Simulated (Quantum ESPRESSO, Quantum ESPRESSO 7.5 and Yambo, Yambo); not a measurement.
# BeTe (F-43m): G0W0 with Yambo, start to end

Wanted: ground state, empty states, screening and self-energy for BeTe (F-43m).

Method: PBE and many-body steps on it, plane waves, in Quantum ESPRESSO 7.5 and Yambo 5.3.0.

This is a report of a sequence of runs, with most program output left out.

The database entry behind the starting cell differs from later determinations by our own check (an axis about 1.5 % short against later determinations), so it need not match the best structure at ambient conditions.

## 1. Starting point

Symmetry: F-43m, No. 216, cubic system. The conventional cell has a = 5.540 Å, b = 5.540 Å, c = 5.540 Å, α = 90.00°, β = 90.00°, γ = 90.00°. Be has 4 Te at 2.40 Å nearest. Te has 4 Be at 2.40 Å nearest. Farther neighbours and most contacts between anions are not listed.

As a file:

```cif
data_structure
_symmetry_space_group_name_H-M 'F-43m'
_symmetry_Int_Tables_number 216
_cell_length_a 5.5400
_cell_length_b 5.5400
_cell_length_c 5.5400
_cell_angle_alpha 90.000
_cell_angle_beta 90.000
_cell_angle_gamma 90.000
_cell_volume 170.03
loop_
_atom_site_label
_atom_site_type_symbol
_atom_site_symmetry_multiplicity
_atom_site_Wyckoff_symbol
_atom_site_fract_x
_atom_site_fract_y
_atom_site_fract_z
_atom_site_occupancy
Be1 Be 4 a 0.00000 0.00000 0.00000 1
Te1 Te 4 d 0.25000 0.25000 0.75000 1
```

The cell and positions come from the Crystallography Open Database and are kept as given unless a step says otherwise.

## 2. Ground state

This step: Quantum ESPRESSO 7.5; DFT, PBE with spin-orbit coupling, plane waves, norm-conserving pseudopotentials.

The ground-state density comes first.

Contents of pw.in:

```
&control
  calculation = 'scf'
  prefix = 'x'
  outdir = 'o'
  pseudo_dir = 'pseudo'
/
&system
  ibrav = 0
  nat = 2
  ntyp = 2
  ecutwfc = 88.0
  nbnd = 38
  force_symmorphic = .true.
  noncolin = .true.
  lspinorb = .true.
/
&electrons
  conv_thr = 1e-10
  electron_maxstep = 80
  mixing_beta = 0.5
/
ATOMIC_SPECIES
  Be 9.012 Be.upf
  Te 127.6 Te.upf
CELL_PARAMETERS angstrom
  0.0000000000 2.7700000000 2.7700000000
  2.7700000000 0.0000000000 2.7700000000
  2.7700000000 2.7700000000 -0.0000000000
ATOMIC_POSITIONS crystal
  Be 0.0000000000 0.0000000000 0.0000000000
  Te 0.2500000000 0.2500000000 0.2500000000
K_POINTS automatic
  6 6 6 0 0 0
```

The run is started by

```
$ OMP_NUM_THREADS=1 mpirun -n 8 pw.x -nk 8 -in pw.in > pw.out
```

It took 11 s on 8 MPI ranks of Arm Neoverse V2, shared host; peak memory 0.82 GiB.

Numbers from this step:

| Quantity | Value |
| --- | --- |
| total energy | -8029.8454 eV |
| gap | 1.565 eV |
| k of the valence top | 0, 0, 0 |
| k of the conduction bottom | 0, -0.5, -0.5 |
| least direct gap | 3.259 eV |

The gap is indirect, with the least direct gap 1.69 eV higher.

## 3. Bands along the symmetry lines

Levels along a band path, at the cheap level, show where the edges lie and whether the meshes to come will hold them.

Contents of pw.in:

```
&control
  calculation = 'bands'
  prefix = 'x'
  outdir = 'o'
  pseudo_dir = 'pseudo'
/
&system
  ibrav = 0
  nat = 2
  ntyp = 2
  ecutwfc = 88.0
  nbnd = 40
  force_symmorphic = .true.
  noncolin = .true.
  lspinorb = .true.
/
&electrons
  conv_thr = 1e-9
  electron_maxstep = 80
  diago_full_acc = .true.
  diago_thr_init = 5e-6
/
ATOMIC_SPECIES
  Be 9.012 Be.upf
  Te 127.6 Te.upf
CELL_PARAMETERS angstrom
  0.0000000000 2.7700000000 2.7700000000
  2.7700000000 0.0000000000 2.7700000000
  2.7700000000 2.7700000000 -0.0000000000
ATOMIC_POSITIONS crystal
  Be 0.0000000000 0.0000000000 0.0000000000
  Te 0.2500000000 0.2500000000 0.2500000000
K_POINTS crystal
  50
  0.00000000 0.00000000 0.00000000 1
  -0.06250000 -0.06250000 0.00000000 1
  -0.12500000 -0.12500000 0.00000000 1
  -0.18750000 -0.18750000 0.00000000 1
  -0.25000000 -0.25000000 0.00000000 1
  -0.31250000 -0.31250000 0.00000000 1
  -0.37500000 -0.37500000 0.00000000 1
  -0.43750000 -0.43750000 0.00000000 1
  -0.50000000 -0.50000000 0.00000000 1
  -0.48437500 -0.48437500 0.03125000 1
  -0.46875000 -0.46875000 0.06250000 1
  -0.45312500 -0.45312500 0.09375000 1
  -0.43750000 -0.43750000 0.12500000 1
  -0.42187500 -0.42187500 0.15625000 1
  -0.40625000 -0.40625000 0.18750000 1
  -0.39062500 -0.39062500 0.21875000 1
  -0.37500000 -0.37500000 0.25000000 1
  -0.37500000 0.00000000 0.37500000 1
  -0.32812500 0.00000000 0.32812500 1
  -0.28125000 0.00000000 0.28125000 1
  -0.23437500 0.00000000 0.23437500 1
  -0.18750000 0.00000000 0.18750000 1
  -0.14062500 0.00000000 0.14062500 1
  -0.09375000 0.00000000 0.09375000 1
  -0.04687500 0.00000000 0.04687500 1
  0.00000000 0.00000000 0.00000000 1
  0.00000000 0.00000000 0.06250000 1
  0.00000000 0.00000000 0.12500000 1
  0.00000000 0.00000000 0.18750000 1
  0.00000000 0.00000000 0.25000000 1
  0.00000000 0.00000000 0.31250000 1
  0.00000000 0.00000000 0.37500000 1
  0.00000000 0.00000000 0.43750000 1
  -0.00000000 -0.00000000 0.50000000 1
  -0.06250000 -0.03125000 0.46875000 1
  -0.12500000 -0.06250000 0.43750000 1
  -0.18750000 -0.09375000 0.40625000 1
  -0.25000000 -0.12500000 0.37500000 1
  -0.31250000 -0.15625000 0.34375000 1
  -0.37500000 -0.18750000 0.31250000 1
  -0.43750000 -0.21875000 0.28125000 1
  -0.50000000 -0.25000000 0.25000000 1
  -0.50000000 -0.28125000 0.21875000 1
  -0.50000000 -0.31250000 0.18750000 1
  -0.50000000 -0.34375000 0.15625000 1
  -0.50000000 -0.37500000 0.12500000 1
  -0.50000000 -0.40625000 0.09375000 1
  -0.50000000 -0.43750000 0.06250000 1
  -0.50000000 -0.46875000 0.03125000 1
  -0.50000000 -0.50000000 0.00000000 1
```

It took 9.5 s on 8 MPI ranks; peak memory 0.7 GiB; 75 s of CPU time.

Numbers from this step:

```yaml
gap: 1.565 eV
k_of_the_valence_top: 0, 0, 0
k_of_the_conduction_bottom: -0.5, -0.5, 0
least_direct_gap: 3.259 eV
```

The gap is 1.565 eV, as in the run before at this level.

Electronic bands along the path, in eV, zero at the top of the highest filled band:

| point | band 25 | band 26 | band 27 | band 28 | band 29 | band 30 | band 31 | band 32 |
| --- | --- | --- | --- | --- | --- | --- | --- | --- |
| Γ | 0.00 | 0.00 | 0.00 | 0.00 | 3.26 | 3.26 | 3.33 | 3.33 |
| halfway | -2.27 | -2.27 | -1.89 | -1.89 | 2.25 | 2.25 | 4.15 | 4.15 |
| X | -3.33 | -3.33 | -2.93 | -2.93 | 1.57 | 1.57 | 2.32 | 2.32 |
| halfway | -3.77 | -3.65 | -2.97 | -2.96 | 1.92 | 1.93 | 2.99 | 3.06 |
| U | -4.60 | -4.32 | -2.68 | -2.67 | 2.33 | 2.36 | 4.99 | 5.08 |
| jump to K | -4.60 | -4.32 | -2.68 | -2.67 | 2.33 | 2.36 | 4.99 | 5.08 |
| halfway | -2.81 | -2.67 | -1.01 | -0.99 | 3.86 | 3.88 | 4.39 | 4.41 |
| Γ | 0.00 | 0.00 | 0.00 | 0.00 | 3.26 | 3.26 | 3.33 | 3.33 |
| halfway | -1.29 | -1.29 | -0.77 | -0.77 | 3.16 | 3.16 | 4.17 | 4.17 |
| L | -1.78 | -1.78 | -1.27 | -1.27 | 2.94 | 2.94 | 4.27 | 4.27 |
| halfway | -3.48 | -3.33 | -2.37 | -2.27 | 3.90 | 3.93 | 4.11 | 4.25 |
| W | -4.54 | -4.08 | -3.72 | -3.67 | 4.99 | 5.02 | 5.25 | 5.27 |
| halfway | -3.83 | -3.65 | -3.37 | -3.34 | 2.67 | 2.67 | 3.30 | 3.37 |
| X | -3.33 | -3.33 | -2.93 | -2.93 | 1.57 | 1.57 | 2.32 | 2.32 |

## 4. Empty states on the mesh, 4×4×4 mesh, 436 bands

The sums over transitions need many empty states on a uniform mesh; this step solves for them.

Contents of pw.in:

```
&control
  calculation = 'nscf'
  prefix = 'x'
  outdir = 'o'
  pseudo_dir = 'pseudo'
/
&system
  ibrav = 0
  nat = 2
  ntyp = 2
  ecutwfc = 88.0
  nbnd = 436
  force_symmorphic = .true.
  noncolin = .true.
  lspinorb = .true.
/
&electrons
  conv_thr = 1e-9
  electron_maxstep = 80
  diago_full_acc = .true.
  diago_thr_init = 5e-6
/
ATOMIC_SPECIES
  Be 9.012 Be.upf
  Te 127.6 Te.upf
CELL_PARAMETERS angstrom
  0.0000000000 2.7700000000 2.7700000000
  2.7700000000 0.0000000000 2.7700000000
  2.7700000000 2.7700000000 -0.0000000000
ATOMIC_POSITIONS crystal
  Be 0.0000000000 0.0000000000 0.0000000000
  Te 0.2500000000 0.2500000000 0.2500000000
K_POINTS automatic
  4 4 4 0 0 0
```

The run is started by

```
$ OMP_NUM_THREADS=1 mpirun -n 8 pw.x -nk 4 -in pw.in > pw.out
```

The job ended after 74 s (8 MPI ranks; peak memory 1.8 GiB).

Numbers from this step:

- gap: 1.565 eV
- k of the valence top: 0, 0, 0
- k of the conduction bottom: 0, -0.5, -0.5
- least direct gap: 3.259 eV
- k points computed: 8
- lowest point of the top converged band, above the valence top: 151.8635 eV

On this mesh the gap is 1.565 eV.

## 5. Conversion and set-up

This step: Yambo 5.3.0; conversion and set-up on PBE with spin-orbit coupling, plane waves, norm-conserving pseudopotentials.

The states are converted to the many-body program's format and the q mesh is built.

The run is started by

```
$ (cd o/x.save; p2y > p2y.log; mv SAVE ../..); yambo > setup.log
```

## 6. Screening and self-energy, 4×4×4 mesh, 436 bands, screening to 231.3 eV

Now the one-shot GW correction: screening in the RPA, then the self-energy of the levels asked for.

This step: G0W0 on PBE with spin-orbit coupling, plane waves, norm-conserving pseudopotentials.

Contents of gw4.in:

```
HF_and_locXC
gw0
dyson
ppa
em1d
rim_cut
RandQpts= 1000000
RandGvec= 1 RL
EXXRLvcs= 88 Ry
VXCRLvcs= 352 Ry
Chimod= "HARTREE"
% BndsRnXp
 1 | 436 |
%
NGsBlkXp= 17 Ry
% LongDrXp
 1 | 1 | 1 |
%
% GbndRnge
 1 | 436 |
%
DysSolver= "n"
ExtendOut
PPAPntXp= 27.21138 eV
% QPkrange
 1 | 1 | 25 | 32 |
 7 | 7 | 25 | 32 |
%
```

The run is started by

```
$ OMP_NUM_THREADS=1 mpirun -n 8 yambo -F gw4.in -J gw4 -C gw4 > gw4.log
```

This step gave:

```yaml
g0w0_gap_on_the_points_computed: 2.388 eV
starting_gap_on_the_mesh: 1.565 eV
k_of_the_valence_top: 0, 0, 0
k_of_the_conduction_bottom: 0, -0.5, -0.5
least_direct_g0w0_gap_on_the_computed_points: 4.310 eV
z_at_the_valence_top: 0.8089
z_at_the_conduction_bottom: 0.8194
```

The gap on the mesh goes from 1.57 eV to 2.39 eV, a correction of +0.82 eV.

Limits: finite bands, cutoff and mesh; coarse k mesh. v1 is the top filled band, c1 the lowest empty one. Levels before and after the correction, in eV, zero at the valence-band top of each column:

|  | conduction bottom | valence top |
| --- | --- | --- |
| Kohn-Sham | 1.57 | 0.00 |
| G0W0 | 2.39 | 0.00 |

|  | level | energy (eV) |
| --- | --- | --- |
| Kohn-Sham | Γ v3-v1 | 0.000 |
| Kohn-Sham | Γ c1-c2 | 3.259 |
| Kohn-Sham | Γ c3 | 3.325 |
| Kohn-Sham | (0 -0.5 -0.5) v3 | -3.326 |
| Kohn-Sham | (0 -0.5 -0.5) v2-v1 | -2.927 |
| Kohn-Sham | (0 -0.5 -0.5) c1-c2 | 1.565 |
| Kohn-Sham | (0 -0.5 -0.5) c3 | 2.320 |
| G0W0 | Γ v3-v1 | 0.000 |
| G0W0 | Γ c1-c2 | 4.310 |
| G0W0 | Γ c3 | 4.380 |
| G0W0 | (0 -0.5 -0.5) v3 | -3.508 |
| G0W0 | (0 -0.5 -0.5) v2-v1 | -3.104 |
| G0W0 | (0 -0.5 -0.5) c1-c2 | 2.388 |
| G0W0 | (0 -0.5 -0.5) c3 | 3.225 |

## 7. Where the time went

Times are wall times on the hardware named with each run, good to a factor of about two.

| step | time | memory (GiB) |
| --- | --- | --- |
| ground state | 11 s | 0.82 |
| bands along the symmetry lines | 9.5 s | 0.7 |
| empty states on the mesh | 74 s | 1.8 |

## 8. What came out

- PBE gap: 1.57 eV, indirect
- G0W0 gap on the mesh: 2.39 eV
- GW settings: 4×4×4 mesh, 436 bands, screening to 231.3 eV, Godby-Needs plasmon pole
- known limits: not at the basis limit; coarse k mesh

In words: G0W0 moves the gap on the mesh from 1.57 eV to 2.39 eV (+0.82 eV), with Z of 0.81 and 0.82 at the edges. Only 2 of the mesh's irreducible points were corrected, so a valley elsewhere could overtake. The dearest step here is «screening and self-energy». Bands and cutoff are finite, so the gap is not at the basis limit. The miss can reach some tenths of an eV and take either sign; the mesh is an error of its own. In the G0W0 run levels were corrected at 2 k points alone, so a gap called «on the mesh» is the least over those, and an edge elsewhere would be missed. The 4×4×4 mesh is coarse for this cell, which bears on the long-range parts of exchange and screening.

[Paths, hosts, dates, memory and timing lines, banners, echoed tables and standing remarks are left out of the program output.]

[Logs are printed without paths, hosts, clocks, repeated set-up lines and the standing remarks that a program may print on its own settings, such as how far it seeks lower states.]

[Runs of the session that timed out or met a known fault of the program may be left out.]

[Hosts, paths, dates, database ids (printed as entryN), source tags and the programs' standing remarks are cut or masked in the printed files.]
